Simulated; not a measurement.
# PW (Pnma): Migdal–Eliashberg transition temperature

Wanted: λ, ω_log and Tc of PW (Pnma). The cell shown first is a relaxed one, from steps not shown here.

Method: DFT PBEsol, scalar-relativistic, plane waves, PAW; PAW set soft_1.

Experimental background.

“Superconductivity in the WP single crystal” (2019, arxiv:1901.04662) reports for WP, by electrical resistivity and AC susceptibility (needle-like single crystal grown by chemical vapor transport): superconducting transition temperature (bulk superconducting transition) 0.84 K.

### 1. The cell after earlier relaxation steps

It takes space group Pnma (No. 62, orthorhombic). The conventional cell has a = 5.688 Å, b = 3.227 Å, c = 6.223 Å, α = 90.00°, β = 90.00°, γ = 90.00°. Nearest to P lie 6 W at 2.46 to 2.53 Å and 2 P at 2.74 Å. W has 6 P at 2.46 to 2.53 Å nearest. Farther neighbours are not listed.

### 2. Resistivity: q 2×3×2, k 6×9×4, scattering 8×12×8

The run that gives the couplings also evaluates McMillan's and Allen and Dynes's formulas and, where asked, the Eliashberg equations, over a range of μ*.

input.yaml reads:

```yaml
crystal:
  lattice:
    - [5.6878416164, 0.0, 0.0]
    - [0.0, 3.2266435202, 0.0]
    - [0.0, 0.0, 6.2228042216]
  atoms:
    - { symbol: P, position: [0.818297603, 0.75, 0.5649239723] }
    - { symbol: P, position: [0.181702397, 0.25, 0.4350760277] }
    - { symbol: P, position: [0.681702397, 0.25, 0.0649239723] }
    - { symbol: P, position: [0.318297603, 0.75, 0.9350760277] }
    - { symbol: W, position: [-0.0132852968, 0.75, 0.1880296913] }
    - { symbol: W, position: [0.0132852968, 0.25, 0.8119703087] }
    - { symbol: W, position: [0.5132852968, 0.25, 0.6880296913] }
    - { symbol: W, position: [0.4867147032, 0.75, 0.3119703087] }
kpoints:
  mp_grid: { grid: [6, 9, 4] }
hamiltonian:
  xc: pbesol
  pseudopotentials: { kind: paw, paw: { folder: soft_1 }, xc_functional: pbe }
scf:
  occupations: { method: methfessel_paxton, width: 0.2 }
output:
  eigenvalues: true
phonons:
  method: dfpt
  qmesh: [2, 3, 2]
  temperatures: { t_max: 1000, t_step: 50 }
  qpath:
    path:
      - [[0.0, 0.0, 0.0], [0.5, 0.0, 0.0], [0.5, 0.5, 0.0], [0.0, 0.5, 0.0], [0.0, 0.0, 0.0], [0.0, 0.0, 0.5], [0.5, 0.0, 0.5], [0.5, 0.5, 0.5], [0.0, 0.5, 0.5], [0.0, 0.0, 0.5]]
      - [[0.5, 0.0, 0.0], [0.5, 0.0, 0.5]]
    npoints: 6
  electrical_resistivity:
    mesh: [8, 12, 8]
    temperatures: [20.0, 50.0, 80.0, 100.0, 150.0, 200.0, 273.0, 300.0, 400.0, 500.0, 600.0, 800.0]
  superconductivity: { mesh: [8, 12, 8] }
```

Started as:

```console
> dft run input.yaml --threads 16 --pin off --max-ram 92160MiB --backend cuda --events-out ev --progress --plain --runs-dir out --max-vram 78GiB
```

Numbers of over 12 decimals in the logs are rounded to 6 here.

Output:

```text
Warning: phonons: the dynamical matrix that this run interpolates holds no multipole term above the dipole-dipole one, and a site of this crystal is no centre of inversion, so its interpolated transverse optical and acoustic branches and sound speeds can stay off near Gamma, and the density of states and the thermodynamics with them. What a run solves at a wave vector of phonons.qpoints, Gamma apart, where the deck admits one, is free of this, and under fd what a larger phonons.supercell samples
Engine: dft, aarch64-unknown-linux-gnu
Pseudopotentials: kind: paw
Pseudopotential: P, paw, valence charge 5, recommended cutoff 420 eV (normal), soft_1/P.paw
Pseudopotential: W, paw, valence charge 14, recommended cutoff 420 eV (normal), soft_1/W.paw
Functional definition: PBEsol
  exchange = pbesol_x
  correlation = pbesol_c
[...]
Crystal: 8 atoms, lattice volume = 114.205 Å³
Basis set: ecut = 420 eV, 2241 PW (Γ), exchange–correlation on 80×48×96 points (8 copies of the dense FFT grid, shifted against one another)
Bands: 46, of which v1, the nominal top of the filled ones, is band 38 counted from 1 (37 counted from 0)
Symmetry: 8 space group operations
k-points: 60 of 216
Non-local potential: P, projectors of the file, l = 0: 2, l = 1: 2, l = 2: 1
Non-local potential: W, projectors of the file, l = 0: 3, l = 1: 2, l = 2: 2, l = 3: 1
PAW form: soft (Blöchl's): semilocal exchange-correlation on the pseudo side does not see the compensation charge
PAW frozen core: P, regenerated for the run's functional, and the local potential with it (the file was generated under x = pbe(κ = 0.804, μ = 0.219515), c = pbe(β = 0.066725))
PAW frozen core: W, regenerated for the run's functional, and the local potential with it (the file was generated under x = pbe(κ = 0.804, μ = 0.219515), c = pbe(β = 0.066725))
PAW one-centre angular grid: P, 110 points (default); XC on 64 Gauss nodes
PAW one-centre angular grid: W, 590 points (default); XC on 64 Gauss nodes
Initial density: superposition of atomic densities (chi_scale 0.1, normalization cell, long waves kept (reshape's long-wave potential 0.00 eV rms))
Initial wavefunctions: pseudopotential atomic-orbital guess
[...]
Functional: x = pbesol(κ = 0.804, μ = 0.123457), c = pbesol(β = 0.046)
SCF iter   1: F=—  HF=-43995.199713 eV  |F-HF|=—  |Δ(HF+E_count)|=         —  Δρ=5.06e-2  dr2=2.70e0  ethr=3.10e-3  ⟨swp⟩=5.9  Hψ=11355  notcnv=0
preconditioner: auto → Kerker (q_TF=auto, 2.549 Å⁻¹)  [metal: Δε(μ)=0.063 eV  Ē_g=7.493 eV  σ=0.200 eV  W_gap=0.26  n_scr=38 (ndim 8)  ℏωp=23.0 eV  f_vac=0.000  D(μ)=2.72/eV (n_scr^D=12)]
SCF iter   2: F=—  HF=-43994.547974 eV  |F-HF|=—  |Δ(HF+E_count)|=   6.52e-1  S|Δr|=    0.00e0  Δρ=2.95e-2  dr2=8.54e-1  ethr=3.10e-3  ⟨swp⟩=2.0  Hψ=3631  notcnv=0
[...]
SCF iter   9: F=-43994.249922 eV  HF=-43994.249922 eV  |F-HF|=1.46e-11  |Δ(HF+E_count)|=  1.09e-10  S|Δr|=    0.00e0  Δρ=8.75e-8  dr2=9.38e-12  ethr=1.00e-12  ⟨swp⟩=4.9  Hψ=14420  notcnv=0
SCF 1 converged in 9 iterations: F = -43994.249922 eV  dr2 = 9.38e-12
  greatest PAW one-centre occupation: 0.999 electrons in one spin orbital (limit 2), on the W atom at site 7 (counted from 0), in its partial waves of l = 0
[...]
iter 1 solved again at ethr=3.50e-8 eV; its pass at ethr=3.10e-3 eV (dr2=2.66e-5 eV) is discarded
SCF iter   1: F=—  HF=-43994.249756 eV  |F-HF|=—  |Δ(HF+E_count)|=         —  Δρ=2.69e-7  dr2=5.22e-11  ethr=3.50e-8  ⟨swp⟩=4.3  Hψ=20084  notcnv=0
eigensolver tolerance schedule: the retry pair's looser diagonalisation over-reported the residual by 510719.37 of it (diagonalisation noise at an unbounded share of the residual, at the tolerance the schedule requests for it); recorded, not acted on — ethr = c·dr2/N_el stays at c = 1.0e-1
preconditioner: auto → Kerker (q_TF=auto, 2.549 Å⁻¹)  [metal: Δε(μ)=0.011 eV  Ē_g=7.267 eV  σ=0.200 eV  W_gap=0.05  n_scr=38 (ndim 8)  ℏωp=23.0 eV  f_vac=0.000  D(μ)=2.71/eV (n_scr^D=12)]
SCF iter   2: F=—  HF=-43994.249922 eV  |F-HF|=—  |Δ(HF+E_count)|=   1.65e-4  S|Δr|=    0.00e0  Δρ=1.16e-7  dr2=1.26e-11  ethr=1.00e-12  ⟨swp⟩=3.4  Hψ=6764  notcnv=0
[...]
SCF 2 converged in 3 iterations: F = -43994.249922 eV  dr2 = 6.83e-12
[...]
SCF 3 converged in 9 iterations: F = -43994.249922 eV  dr2 = 9.51e-12
[...]
SCF converged after 9 iterations
[...]
Hall coefficient in a weak field at 50 K (a third of the trace): -1.135e-10 m³/C (how far it moves between the two finest meshes is not known); by each state's relaxation time: -1.111e-10 m³/C; by a constant relaxation time: -1.441e-10 m³/C
  mean free path at 80 K (of a tensor a third of its trace): 39.7 nm by what each carries, 34.5 by the Fermi surface alone
  Hall coefficient in a weak field at 80 K (a third of the trace): -1.012e-10 m³/C (how far it moves between the two finest meshes is not known); by each state's relaxation time: -9.098e-11 m³/C; by a constant relaxation time: -1.447e-10 m³/C
  mean free path at 100 K (of a tensor a third of its trace): 24.9 nm by what each carries, 22.2 by the Fermi surface alone
  Hall coefficient in a weak field at 100 K (a third of the trace): -9.762e-11 m³/C (how far it moves between the two finest meshes is not known); by each state's relaxation time: -8.636e-11 m³/C; by a constant relaxation time: -1.449e-10 m³/C
  mean free path at 150 K (of a tensor a third of its trace): 12.5 nm by what each carries, 11.4 by the Fermi surface alone
  Hall coefficient in a weak field at 150 K (a third of the trace): -9.463e-11 m³/C (how far it moves between the two finest meshes is not known); by each state's relaxation time: -8.335e-11 m³/C; by a constant relaxation time: -1.454e-10 m³/C
  mean free path at 200 K (of a tensor a third of its trace): 8.27 nm by what each carries, 7.66 by the Fermi surface alone
  Hall coefficient in a weak field at 200 K (a third of the trace): -9.429e-11 m³/C (how far it moves between the two finest meshes is not known); by each state's relaxation time: -8.336e-11 m³/C; by a constant relaxation time: -1.459e-10 m³/C
  mean free path at 273 K (of a tensor a third of its trace): 5.58 nm by what each carries, 5.21 by the Fermi surface alone
  Hall coefficient in a weak field at 273 K (a third of the trace): -9.465e-11 m³/C (how far it moves between the two finest meshes is not known); by each state's relaxation time: -8.405e-11 m³/C; by a constant relaxation time: -1.466e-10 m³/C
  mean free path at 300 K (of a tensor a third of its trace): 4.99 nm by what each carries, 4.67 by the Fermi surface alone
  Hall coefficient in a weak field at 300 K (a third of the trace): -9.476e-11 m³/C (how far it moves between the two finest meshes is not known); by each state's relaxation time: -8.425e-11 m³/C; by a constant relaxation time: -1.468e-10 m³/C
  mean free path at 400 K (of a tensor a third of its trace): 3.61 nm by what each carries, 3.38 by the Fermi surface alone
  Hall coefficient in a weak field at 400 K (a third of the trace): -9.473e-11 m³/C (how far it moves between the two finest meshes is not known); by each state's relaxation time: -8.446e-11 m³/C; by a constant relaxation time: -1.469e-10 m³/C
  mean free path at 500 K (of a tensor a third of its trace): 2.84 nm by what each carries, 2.66 by the Fermi surface alone
  Hall coefficient in a weak field at 500 K (a third of the trace): -9.386e-11 m³/C (how far it moves between the two finest meshes is not known); by each state's relaxation time: -8.376e-11 m³/C; by a constant relaxation time: -1.459e-10 m³/C
  mean free path at 600 K (of a tensor a third of its trace): 2.34 nm by what each carries, 2.20 by the Fermi surface alone
  Hall coefficient in a weak field at 600 K (a third of the trace): -9.222e-11 m³/C (how far it moves between the two finest meshes is not known); by each state's relaxation time: -8.227e-11 m³/C; by a constant relaxation time: -1.438e-10 m³/C
  mean free path at 800 K (of a tensor a third of its trace): 1.73 nm by what each carries, 1.62 by the Fermi surface alone
  Hall coefficient in a weak field at 800 K (a third of the trace): -8.731e-11 m³/C (how far it moves between the two finest meshes is not known); by each state's relaxation time: -7.767e-11 m³/C; by a constant relaxation time: -1.365e-10 m³/C
  the resistivity times a path that all electrons share, by the Fermi surface of the deck's mesh alone (a third of the trace): 1.866e-15 Ω·m²
  not converged in the mesh (λ; λ_tr; the resistivity at 20 K by 32.80 %; the resistivity at 50 K by 42.07 %; the resistivity at 80 K by 44.23 %; the resistivity at 100 K by 44.64 %; the resistivity at 150 K by 44.37 %; the resistivity at 200 K by 43.20 %; the resistivity at 273 K by 40.95 %; the resistivity at 300 K by 40.10 %; the resistivity at 400 K by 37.31 %; the resistivity at 500 K by 35.13 %; the resistivity [...]
  vibrations of 12 cells: unjudged by the run; compare a larger repeat
  the changes of the potential over all sites missed a rigid shift's by 0.00 % (the site terms' by 0.03 %)
  at the force constants' own smearing the fine mesh and the k-points of their solves give squared frequencies that differ by 4.0 % of the larger at the most, at (0, 0, 0)
--- Superconductivity: potentials and phonons of a 2×3×2 supercell ---
           mesh         λ    ħω_log (meV)  μ* declared at (meV)
         8×12×8    0.4108          19.575               25.189
          4×6×4    0.4735          19.763               25.386
  λ by the species' shares of the modes' patterns: P 0.1040, W 0.3068
  with the Fermi level up to 53.0 meV (the hardest mode) off, states and modes as they are: density of states 1.5059 to 1.5924 /eV of one spin and cell, λ 0.4099 to 0.4370
  transition temperature on the deck's mesh (K), isotropic and anisotropic, restricted to the Fermi surface (FSR) and over the full bandwidth (FBW), and the last with the density of states resolved in a narrower window:
        μ*   McMillan   Allen–Dynes      iso. FSR      iso. FBW    aniso. FSR    aniso. FBW  narrow window
      0.08      1.677         1.708         1.529         1.532         1.624         1.627          1.628
      0.10      1.106         1.125         0.982         0.985         1.063         1.066          1.066
      0.12      0.674         0.684         0.587         0.590         0.652         0.655          0.654
      0.13      0.506         0.514         0.439         0.442         0.496         0.500          0.498
      0.14      0.369         0.374         0.320         0.323         0.369         0.373          0.371
      0.16      0.175         0.177         0.155         0.158         0.188         0.192          0.191
      0.20      0.020         0.020    none_found    none_found    none_found    none_found     none_found
  none_found: no transition down to 0.1 K
  isotope coefficients −∂ln Tc/∂ln M under μ* = 0.13, the force constants as they are, of the isotropic transitions restricted to the Fermi surface and over the full bandwidth: P -0.059 and -0.059, W 0.303 and 0.303
  gaps at the Fermi level over the full bandwidth under μ* = 0.1, 0.267 K: 0.099 to 0.215 meV
  gaps at the Fermi level over the full bandwidth under μ* = 0.13, 0.125 K: 0.041 to 0.104 meV
  gaps at the Fermi level over the full bandwidth under μ* = 0.16, 0.048 K: 0.013 to 0.041 meV
  not converged in the mesh (λ, the transition temperature): between neighbouring meshes, the two finest first, λ moves by 15.26 % and the anisotropic transition temperature over the full bandwidth at μ* = 0.13 by 134.62 %; converged means that the two finest part by at most 2.00 % and 5.00 %
  vibrations of 12 cells: unjudged by the run; compare a larger repeat
  the changes of the potential over all sites missed a rigid shift's by 0.00 % (the site terms' by 0.03 %)
  at the force constants' own smearing the fine mesh and the k-points of their solves give squared frequencies that differ by 4.0 % of the larger at the most, at (0, 0, 0)
```

It took 2 min on 1 × NVIDIA GB200 with 16 threads of Arm Neoverse V2, shared host; peak memory 6.7 GiB; 15 min of CPU time.

Numbers from this step:

```
volume per atom                                                                : 14.28 Å³/atom
metallic on mesh                                                               : yes
gap on the k-mesh                                                              : 0 eV
zero point energy                                                              : 0.3724 eV/cell
share of imaginary modes in the plain interpolation between solved wavevectors : 0
highest frequency, solved or plainly interpolated                              : 427.9 cm⁻¹
Debye temperature (second moment)                                              : 515 K
resistivity at 300 K                                                           : 40.54 μΩ cm, mean of the axes
coupling constant λ                                                            : 0.4108
density of states at the Fermi level                                           : 1.506 states/eV a spin and cell
log mean phonon energy ħω_log                                                  : 19.58 meV
transport coupling constant λ_tr                                               : 0.4084, 0.4273, 0.4234 (xx, yy, zz)
Drude plasma energy                                                            : 4.269, 3.559, 2.839 eV (xx, yy, zz)
resistivity times mean free path                                               : 12.55, 17.5, 25.93 × 10⁻¹⁶ Ω m² (xx, yy, zz)
second-moment phonon energy ħω₂                                                : 25.19 meV
```

An empty cell: under 1 mK by a formula, or no transition down to the floor of the Eliashberg search. Transition temperatures:

```csv
μ*,McMillan Tc (K),Allen–Dynes Tc (K),isotropic Fermi-surface Tc (K),isotropic full bandwidth Tc (K),anisotropic Fermi-surface Tc (K),anisotropic full bandwidth Tc (K),anisotropic narrow window Tc (K)
0.08,1.68,1.71,1.53,1.53,1.62,1.63,1.63
0.1,1.11,1.13,0.982,0.985,1.06,1.07,1.07
0.12,0.674,0.684,0.587,0.59,0.652,0.655,0.654
0.13,0.506,0.514,0.439,0.442,0.496,0.5,0.498
0.14,0.369,0.374,0.32,0.323,0.369,0.373,0.371
0.16,0.175,0.177,0.155,0.158,0.188,0.192,0.191
0.2,0.0195,0.0198,-,-,-,-,-
```

(Part 1 of 2 ends here.)

[Logs are printed without paths, hosts, clocks, repeated set-up lines and the standing remarks that a program may print on its own settings, such as how far it seeks lower states.]

[Hosts, paths, dates, database ids (printed as entryN), source tags and the programs' standing remarks are cut or masked in the printed files.]
